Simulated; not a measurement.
# V_N (site 2) (+3) in a 126-atom cell of Si3N4 (P6_3/m)

How does the lattice of Si3N4 (P6_3/m) respond to V_N (site 2) at charge +3, and which states lie at the filling edge? The model is a cell of 126 host atoms with 1 N taken out.

Program: an electronic-structure code. Level of theory: plane-wave PAW DFT, PBEsol; relaxation and single points of a defect supercell at fixed charge in a uniform background. Results are calculated unless marked as measured.

### Step 1. Starting point

The cell holds 125 atoms: 54 Si and 71 N. Its edges and angles: a = 13.206 Å, b = 13.206 Å, c = 8.731 Å, α = 90.0°, β = 90.0°, γ = 120.0°. It derives from Si3N4 (space group P6_3/m). Nearest the centre at fractional (0.333, 0.333, 0.583): Si52 at 1.73 Å, Si56 at 1.73 Å, Si44 at 1.73 Å, N75 at 2.78 Å, N66 at 2.78 Å, N82 at 2.78 Å, N78 at 2.85 Å, N120 at 2.85 Å. The cell carries charge +3.

Known beforehand: the electronic dielectric constant, (4.29, 4.29, 4.37), and the static one, (8.29, 8.29, 8.25), from a response run on this crystal (DFPT, PBEsol) at that run's own cell.

The cell's shortest repeat is 8.7 Å.

### Step 2. Geometry, PBEsol

Each atom starts 0.05 Å or so off its site in a random direction: a symmetric start keeps its symmetry, and would miss off-centre moves and Jahn–Teller distortions. Forces are taken at one point at (¼, ¼, ¼). The cell holds 3 electrons fewer than the neutral one, with a uniform background that keeps it neutral on the whole.

A first try with fixed occupations did not converge (100 cycles in all, 72 s). This run has a Fermi–Dirac width of 0.01 eV.

Input file qp3.relax_smeared/input.yaml:

```yaml
crystal:
  lattice:
    - [11.43668588, 6.60297367, 0.0]
    - [-11.43668588, 6.60297367, 0.0]
    - [0.0, 0.0, 2.91025578]
  atoms:
    - { symbol: Si, position: [0.01950046, 0.80655545, 0.75] }
    - { symbol: Si, position: [0.3528338, 0.47322211, 0.75] }
    - { symbol: Si, position: [0.68616713, 0.13988878, 0.75] }
    - { symbol: Si, position: [0.21294502, 0.01950046, 0.25] }
    - { symbol: Si, position: [0.54627835, 0.68616713, 0.25] }
    - { symbol: Si, position: [0.87961168, 0.3528338, 0.25] }
    - { symbol: Si, position: [0.13988878, 0.45372165, 0.25] }
    - { symbol: Si, position: [0.47322211, 0.12038832, 0.25] }
    - { symbol: Si, position: [0.80655545, 0.78705498, 0.25] }
    - { symbol: Si, position: [0.19344455, 0.21294502, 0.75] }
    - { symbol: Si, position: [0.52677789, 0.87961168, 0.75] }
    - { symbol: Si, position: [0.86011122, 0.54627835, 0.75] }
    - { symbol: Si, position: [0.12038832, 0.6471662, 0.75] }
    - { symbol: Si, position: [0.45372165, 0.31383287, 0.75] }
    - { symbol: Si, position: [0.78705498, 0.98049954, 0.75] }
    - { symbol: Si, position: [0.31383287, 0.86011122, 0.25] }
    - { symbol: Si, position: [0.6471662, 0.52677789, 0.25] }
    - { symbol: Si, position: [0.98049954, 0.19344455, 0.25] }
    - { symbol: "N", position: [0.0, 0.66666667, 0.75] }
    - { symbol: "N", position: [0.33333333, 0.33333333, 0.75] }
    - { symbol: "N", position: [0.66666667, 0.0, 0.75] }
    - { symbol: "N", position: [0.0, 0.33333333, 0.25] }
    - { symbol: "N", position: [0.33333333, 0.0, 0.25] }
    - { symbol: "N", position: [0.66666667, 0.66666667, 0.25] }
    - { symbol: "N", position: [0.21345843, 0.45653274, 0.75] }
    - { symbol: "N", position: [0.54679176, 0.12319941, 0.75] }
    - { symbol: "N", position: [0.8801251, 0.78986608, 0.75] }
    - { symbol: "N", position: [0.09025902, 0.8801251, 0.25] }
    - { symbol: "N", position: [0.42359235, 0.54679176, 0.25] }
    - { symbol: "N", position: [0.75692569, 0.21345843, 0.25] }
    - { symbol: "N", position: [0.12319941, 0.57640765, 0.25] }
    - { symbol: "N", position: [0.45653274, 0.24307431, 0.25] }
    - { symbol: "N", position: [0.78986608, 0.90974098, 0.25] }
    - { symbol: "N", position: [0.21013392, 0.09025902, 0.75] }
    - { symbol: "N", position: [0.54346726, 0.75692569, 0.75] }
    - { symbol: "N", position: [0.87680059, 0.42359235, 0.75] }
    - { symbol: "N", position: [0.1198749, 0.21013392, 0.25] }
    - { symbol: "N", position: [0.45320824, 0.87680059, 0.25] }
    - { symbol: "N", position: [0.78654157, 0.54346726, 0.25] }
    - { symbol: "N", position: [0.24307431, 0.78654157, 0.75] }
    - { symbol: "N", position: [0.57640765, 0.45320824, 0.75] }
    - { symbol: "N", position: [0.90974098, 0.1198749, 0.75] }
  supercell: [1, 1, 3]
  defects: [{ vacancy: 61 }]
total_charge: 3
basis:
  ecutwfc: 420
  xc_grid: 2
hamiltonian:
  xc: pbesol
  pseudopotentials: { kind: paw, paw: { folder: soft_1 }, xc_functional: pbe }
kpoints:
  mp_grid: { grid: [1, 1, 1], shift: [0.25, 0.25, 0.25] }
scf:
  occupations: { method: fermi_dirac, width: 0.01 }
  max_iter: 100
output:
  forces: true
  charged_corrections: { epsilon: [4.29, 4.29, 4.37], static_epsilon: [8.29, 8.29, 8.25] }
relax:
  f_tol: 0.02
  max_steps: 80
  random_displacement: { amplitude: 0.05, seed: 9980 }
checkpoint:
  write: "../qp3.relax_smeared.run"
  compress: false
  write_wavefunctions: true
  write_every: 100000
```

Command:

```sh
$ dft run input.yaml --threads 8 --pin off --max-ram 22609MiB --backend cpu --events-out ev --progress --plain --runs-dir out
```

Numbers of over 12 decimals in the logs are rounded to 6 here.

Log:

```text
[... repeated set-up lines and file paths are left out, and long positions are rounded to six places ...]
Engine: dft, aarch64-unknown-linux-gnu
Pseudopotentials: kind: paw
Pseudopotential: Si, paw, valence charge 4, recommended cutoff 420 eV (normal), soft_1/Si.paw
Pseudopotential: N, paw, valence charge 5, recommended cutoff 420 eV (normal), soft_1/N.paw
Functional definition: PBEsol
  exchange = pbesol_x
  correlation = pbesol_c
Crystal: 125 atoms, lattice volume = 1318.628 Å³
Basis set: ecut = 420 eV, 25805 PW (Γ), exchange–correlation on 180×180×120 points (8 copies of the dense FFT grid, shifted against one another)
Bands: 409, of which v1, the nominal top of the filled ones, is band 284 counted from 1 (283 counted from 0)
Symmetry: 1 space group operations
k-points: 1
Non-local potential: Si, projectors of the file, l = 0: 2, l = 1: 2, l = 2: 1
Non-local potential: N, projectors of the file, l = 0: 2, l = 1: 2, l = 2: 1
PAW form: soft (Blöchl's): semilocal exchange-correlation on the pseudo side does not see the compensation charge
PAW frozen core: Si, regenerated for the run's functional, and the local potential with it (the file was generated under x = pbe(κ = 0.804, μ = 0.219515), c = pbe(β = 0.066725))
PAW frozen core: N, regenerated for the run's functional, and the local potential with it (the file was generated under x = pbe(κ = 0.804, μ = 0.219515), c = pbe(β = 0.066725))
PAW one-centre angular grid: Si, 110 points (default); XC on 64 Gauss nodes
PAW one-centre angular grid: N, 110 points (default); XC on 64 Gauss nodes
Initial density: superposition of atomic densities (chi_scale 0.1, normalization cell, long waves kept (reshape's long-wave potential 0.19 eV rms))
Initial wavefunctions: pseudopotential atomic-orbital guess
Functional: x = pbesol(κ = 0.804, μ = 0.123457), c = pbesol(β = 0.046)
SCF iter   1: F=—  HF=-60703.993280 eV  |F-HF|=—  |Δ(HF+E_count)|=         —  Δρ=1.53e-1  dr2=3.43e2  ethr=3.10e-3  ⟨swp⟩=6.0  Hψ=1783  notcnv=0  defer=58
preconditioner: auto → Resta (q_TF=auto, 2.371 Å⁻¹)  ε∞=3.6  [insulator: Δε(μ)=0.886 eV  Ē_g=15.237 eV  σ=0.010 eV  W_gap=1.00  n_scr=282 (ndim 8)  ℏωp=24.4 eV  f_vac=0.009  D(μ)=0.00/eV (n_scr^D=0)  ε∞_Penn≈3.6]
SCF iter   2: F=—  HF=-60611.678822 eV  |F-HF|=—  |Δ(HF+E_count)|=    9.23e1  Δρ=5.45e-2  dr2=3.83e1  ethr=3.10e-3  ⟨swp⟩=5.0  Hψ=979  notcnv=0  defer=121
SCF iter   3: F=—  HF=-60601.838317 eV  |F-HF|=—  |Δ(HF+E_count)|=    9.84e0  Δρ=1.94e-2  dr2=3.61e0  ethr=3.10e-3  ⟨swp⟩=3.0  Hψ=577  notcnv=0  defer=121
SCF iter   4: F=—  HF=-60601.306871 eV  |F-HF|=—  |Δ(HF+E_count)|=   5.31e-1  Δρ=4.85e-3  dr2=3.89e-1  ethr=6.35e-4  ⟨swp⟩=3.0  Hψ=576  notcnv=0  defer=121
SCF iter   5: F=—  HF=-60601.308933 eV  |F-HF|=—  |Δ(HF+E_count)|=   2.06e-3  Δρ=1.35e-3  dr2=4.18e-2  ethr=6.85e-5  ⟨swp⟩=5.0  Hψ=482  notcnv=0  defer=119
SCF iter   6: F=—  HF=-60601.329285 eV  |F-HF|=—  |Δ(HF+E_count)|=   2.04e-2  Δρ=6.81e-4  dr2=7.79e-3  ethr=7.35e-6  ⟨swp⟩=4.0  Hψ=585  notcnv=0  defer=119
SCF iter   7: F=—  HF=-60601.333626 eV  |F-HF|=—  |Δ(HF+E_count)|=   4.34e-3  Δρ=2.87e-4  dr2=1.34e-3  ethr=1.37e-6  ⟨swp⟩=2.0  Hψ=577  notcnv=0  defer=119
SCF iter   8: F=—  HF=-60601.334258 eV  |F-HF|=—  |Δ(HF+E_count)|=   6.32e-4  Δρ=1.00e-4  dr2=1.71e-4  ethr=2.35e-7  ⟨swp⟩=2.0  Hψ=431  notcnv=0  defer=119
SCF iter   9: F=—  HF=-60601.334397 eV  |F-HF|=—  |Δ(HF+E_count)|=   1.39e-4  Δρ=5.35e-5  dr2=5.33e-5  ethr=3.02e-8  ⟨swp⟩=2.0  Hψ=477  notcnv=0  defer=119
SCF iter  10: F=-60601.334407 eV  HF=-60601.334409 eV  |F-HF|=2.49e-6  |Δ(HF+E_count)|=   1.17e-5  Δρ=1.51e-5  dr2=4.22e-6  ethr=1.76e-9  ⟨swp⟩=3.0  Hψ=1368  notcnv=0
SCF 1 converged in 10 iterations: F = -60601.334407 eV  dr2 = 4.22e-6
  greatest PAW one-centre occupation: 0.797 electrons in one spin orbital (limit 2), on the N atom at site 61 (counted from 0), in its partial waves of l = 0
relax step   1: F+E_penalty+E_count = -60601.33440660 eV  Δ(F+E_penalty+E_count) = +0.000e0 eV  max|allowed force component| = 3.120e0 eV/Å  Δτ_max = 0.0000 Å  (10 SCF iters, dr2 threshold 1.00e-5 eV, accepted)
[... the SCF cycles and remarks between the steps are left out from here to the last step ...]
relax step   2: F+E_penalty+E_count = -60604.49926415 eV  Δ(F+E_penalty+E_count) = -3.165e0 eV  max|allowed force component| = 1.914e0 eV/Å  Δτ_max = 0.0532 Å  (8 SCF iters, dr2 threshold 1.00e-4 eV, accepted)
relax step   3: F+E_penalty+E_count = -60606.35982902 eV  Δ(F+E_penalty+E_count) = -1.861e0 eV  max|allowed force component| = 1.241e-1 eV/Å  Δτ_max = 0.0559 Å  (8 SCF iters, dr2 threshold 1.00e-4 eV, accepted)
relax step   4: F+E_penalty+E_count = -60606.36827195 eV  Δ(F+E_penalty+E_count) = -8.443e-3 eV  max|allowed force component| = 5.279e-2 eV/Å  Δτ_max = 0.0144 Å  (9 SCF iters, dr2 threshold 9.62e-7 eV, accepted)
relax step   5: F+E_penalty+E_count = -60606.36906222 eV  Δ(F+E_penalty+E_count) = -7.903e-4 eV  max|allowed force component| = 4.775e-2 eV/Å  Δτ_max = 0.0135 Å  (9 SCF iters, accepted)
relax step   6: F+E_penalty+E_count = -60606.36999845 eV  Δ(F+E_penalty+E_count) = -9.362e-4 eV  max|allowed force component| = 1.517e-2 eV/Å  Δτ_max = 0.0053 Å  (8 SCF iters, dr2 threshold 4.13e-7 eV, accepted)
iter 1 solved again at ethr=1.95e-11 eV; its pass at ethr=3.10e-3 eV (dr2=1.11e-7 eV) is discarded
SCF iter   1: F=—  HF=-60606.370317 eV  |F-HF|=—  |Δ(HF+E_count)|=         —  Δρ=2.26e-6  dr2=1.13e-7  ethr=1.95e-11  ⟨swp⟩=1.0  Hψ=1137  notcnv=0  defer=118
SCF iter   2: F=—  HF=-60606.369999 eV  |F-HF|=—  |Δ(HF+E_count)|=   3.18e-4  Δρ=2.09e-6  dr2=7.20e-8  ethr=1.76e-11  ⟨swp⟩=3.0  Hψ=1291  notcnv=0
SCF iter   3: F=-60606.369998 eV  HF=-60606.369999 eV  |F-HF|=3.32e-8  |Δ(HF+E_count)|=   4.59e-9  Δρ=1.21e-6  dr2=3.82e-8  ethr=1.27e-11  ⟨swp⟩=2.0  Hψ=1029  notcnv=0
SCF 7 converged in 3 iterations: F = -60606.369998 eV  dr2 = 3.82e-8
relax step   7: F+E_penalty+E_count = -60606.36999850 eV  Δ(F+E_penalty+E_count) = -4.562e-8 eV  max|allowed force component| = 1.516e-2 eV/Å  Δτ_max = 0.0000 Å  (3 SCF iters, accepted)
NSCF: frozen V_eff on 1 k-points
the band table was solved once a step of the walk had ended and its energy, with any forces and stress, was formed, with the checks that follow a solve (1922 applications of the Hamiltonian). They found nothing against the state; [...]
SCF converged after 3 iterations
Free energy (F): -60606.369998 eV
Harris-Foulkes:  -60606.369999 eV  (|F-HF|=3.32e-8)
Internal energy: -60606.349660 eV  (E = F + TS)
E sigma→0 (E₀):  -60606.359829 eV
Entropy (-TS):   -0.020338 eV (-0.163 meV/atom)
Fermi energy:    7.757427 eV
--- Per-component energies (eV) ---
  E_band       = 417.881932
  E_kinetic    = 11748.283774
  E_local      = -18151.819781  (includes V_loc(G=0)·N_el)
  E_nonlocal   = 3628.398098
  E_hartree    = 6385.105801
  E_xc         = -7275.929433
  E_vxc        = -8005.913244  (∫ρ·V_xc dr)
  E_paw        = -35665.737344  (= ΣΔE_a)
  E_vpaw       = -1571.342708  (= ΣTr[D̂ρ^β])
  E_aug_tail   = 0.063439  (compensation charges beyond the density's cutoff)
  E_ewald      = -21278.413507
  E_core_change = 3.699294  (= ΣΔE_core)
  E_smearing   = -0.020338  (= −TS)
  E_closure    = 0.000000  (closes the sum)
  E_deformation_potential = 48.584829  (in the stress; not in F)
  Σ components = -60606.369998   (vs F -60606.369998, Δ=0.00e0)
--- Forces (eV/Å), atoms counted from 1 ---
  atom   1  Si     0.00064430    -0.00910041    -0.00380861
  atom   2  Si    -0.00021040     0.00104695     0.00231419
  [... 41 atoms left out ...]
  atom  44  Si     0.00064423    -0.00364991     0.00282560
  [... 7 atoms left out ...]
  atom  52  Si     0.01159652     0.00666709    -0.00039655
  [... 3 atoms left out ...]
  atom  56  Si     0.00741307    -0.00936597     0.00004884
  [... 9 atoms left out ...]
  atom  66  N     -0.00121462    -0.00216828     0.00525636
  [... 3 atoms left out ...]
  atom  70  N     -0.00115256     0.00095029     0.00230431
  [... 4 atoms left out ...]
  atom  75  N      0.00053401    -0.00194777     0.00529000
  [... 2 atoms left out ...]
  atom  78  N      0.00018107    -0.00229390     0.00057345
  [... 3 atoms left out ...]
  atom  82  N     -0.00040467     0.00440779    -0.00554779
  [... 29 atoms left out ...]
  atom 112  N     -0.00229659     0.00608438     0.00543470
  [... 7 atoms left out ...]
  atom 120  N     -0.00098749    -0.00080300    -0.00210971
  [... 5 atoms left out ...]
  max |Σ_I F_I| component: 9.67e-6 eV/Å
--- Charged-cell corrections in eV (Makov–Payne, q = +3.000 e, ε = [8.290, 8.290, 8.250]) ---
  F (periodic)     = -60606.369998  (uncorrected; the corrections below are reported, never added to it)
  E_corr1          = +1.964605  (monopole, q²α_M/2ε̄L, of the cell on which ε is isotropic)
  F Makov-Payne    = -60604.405393  (F + E_corr1; no measured alignment; for a localised charge, not one spread in a band: unchecked)
  no potential alignment in this run, which stands beside a crystal: run the host's input off dft write-host-input, and read the two finished runs by dft place-levels (neither reads a slab, a wire or a sheet, whose cell leaves a vacuum)
--- Band table (eV) ---
  k-point 0: bands = ["-9.8741", "-9.7130", "-9.6949", "-9.2426", [... 401 left out ...] "17.0267", "17.0438", "17.0611", "17.0990"]
--- Relaxed structure (7 steps of the walk, 7 accepted, 0 SCFs on fresh bases) ---
  F+E_penalty+E_count = -60606.36999850 eV   max|allowed force component| = 1.516e-2 eV/Å
  atoms:
    - { symbol: Si, position: [0.018965, 0.806722, 0.250216] }
    - { symbol: Si, position: [0.351665, 0.472487, 0.249432] }
    [... 41 atoms left out ...]
    - { symbol: Si, position: [0.352679, 0.471727, 0.583253] }
    [... 7 atoms left out ...]
    - { symbol: Si, position: [0.194763, 0.214746, 0.583065] }
    [... 3 atoms left out ...]
    - { symbol: Si, position: [0.451823, 0.313044, 0.583388] }
    [... 9 atoms left out ...]
    - { symbol: N, position: [0.213478, 0.453407, 0.583293] }
    [... 3 atoms left out ...]
    - { symbol: N, position: [0.423186, 0.543240, 0.417273] }
    [... 4 atoms left out ...]
    - { symbol: N, position: [0.212461, 0.093393, 0.582950] }
    [... 2 atoms left out ...]
    - { symbol: N, position: [0.122959, 0.213493, 0.417139] }
    [... 3 atoms left out ...]
    - { symbol: N, position: [0.572786, 0.452196, 0.583412] }
    [... 29 atoms left out ...]
    - { symbol: N, position: [0.423124, 0.543240, 0.749210] }
    [... 7 atoms left out ...]
    - { symbol: N, position: [0.122979, 0.213452, 0.749071] }
    [... 5 atoms left out ...]
```

It took 2.2 min on 8 threads of Arm Neoverse V2, shared host; peak memory 3 GiB; 17 min of CPU time.

Step by step:

```tsv
step	energy less that of the first step (eV)	largest force component (eV/Å)
1	0.0000	3.1204
2	-3.1649	1.9142
3	-5.0254	0.1241
4	-5.0339	0.0528
5	-5.0347	0.0477
6	-5.0356	0.0152
7	-5.0356	0.0152
```

The atoms that moved most (Å, from the sites as typed, ahead of the random displacement, the mean shift of all atoms taken out):

```tsv
atom	dx	dy	dz	length
N20	0.001	0.002	0.049	0.049
N103	0.001	0.002	-0.049	0.049
N120	-0.002	0.047	-0.007	0.047
N78	-0.002	0.047	0.005	0.047
N70	0.037	-0.022	0.006	0.043
N112	0.036	-0.022	-0.006	0.043
N73	-0.035	-0.023	0.007	0.042
N115	-0.035	-0.023	-0.004	0.042
```

The largest force component ends at 0.0152 eV/Å, within the tolerance of 0.02 eV/Å. The energy fell by 5.04 eV, counted from the randomly displaced start.

Neighbours of the ideal centre at the end:

```tsv
atom	distance (Å)
Si52	1.713
Si44	1.714
Si56	1.715
N82	2.739
N66	2.744
N75	2.744
N112	2.811
N70	2.812
N120	2.814
N73	2.815
N115	2.815
N78	2.816
N103	2.861
N20	2.862
```

(Continued in part 2 of 2.)

[Logs are printed without paths, hosts, clocks, repeated set-up lines and the standing remarks that a program may print on its own settings, such as how far it seeks lower states.]

[Hosts, paths, dates, database ids (printed as entryN), source tags and the programs' standing remarks are cut or masked in the printed files.]

[A defect's name tells the site on which it was built; relaxed atoms can leave that site.]

[For some hosts the program warned that the k-mesh of the response run may be too coarse for force constants and the static dielectric constant; such warnings are not shown here.]
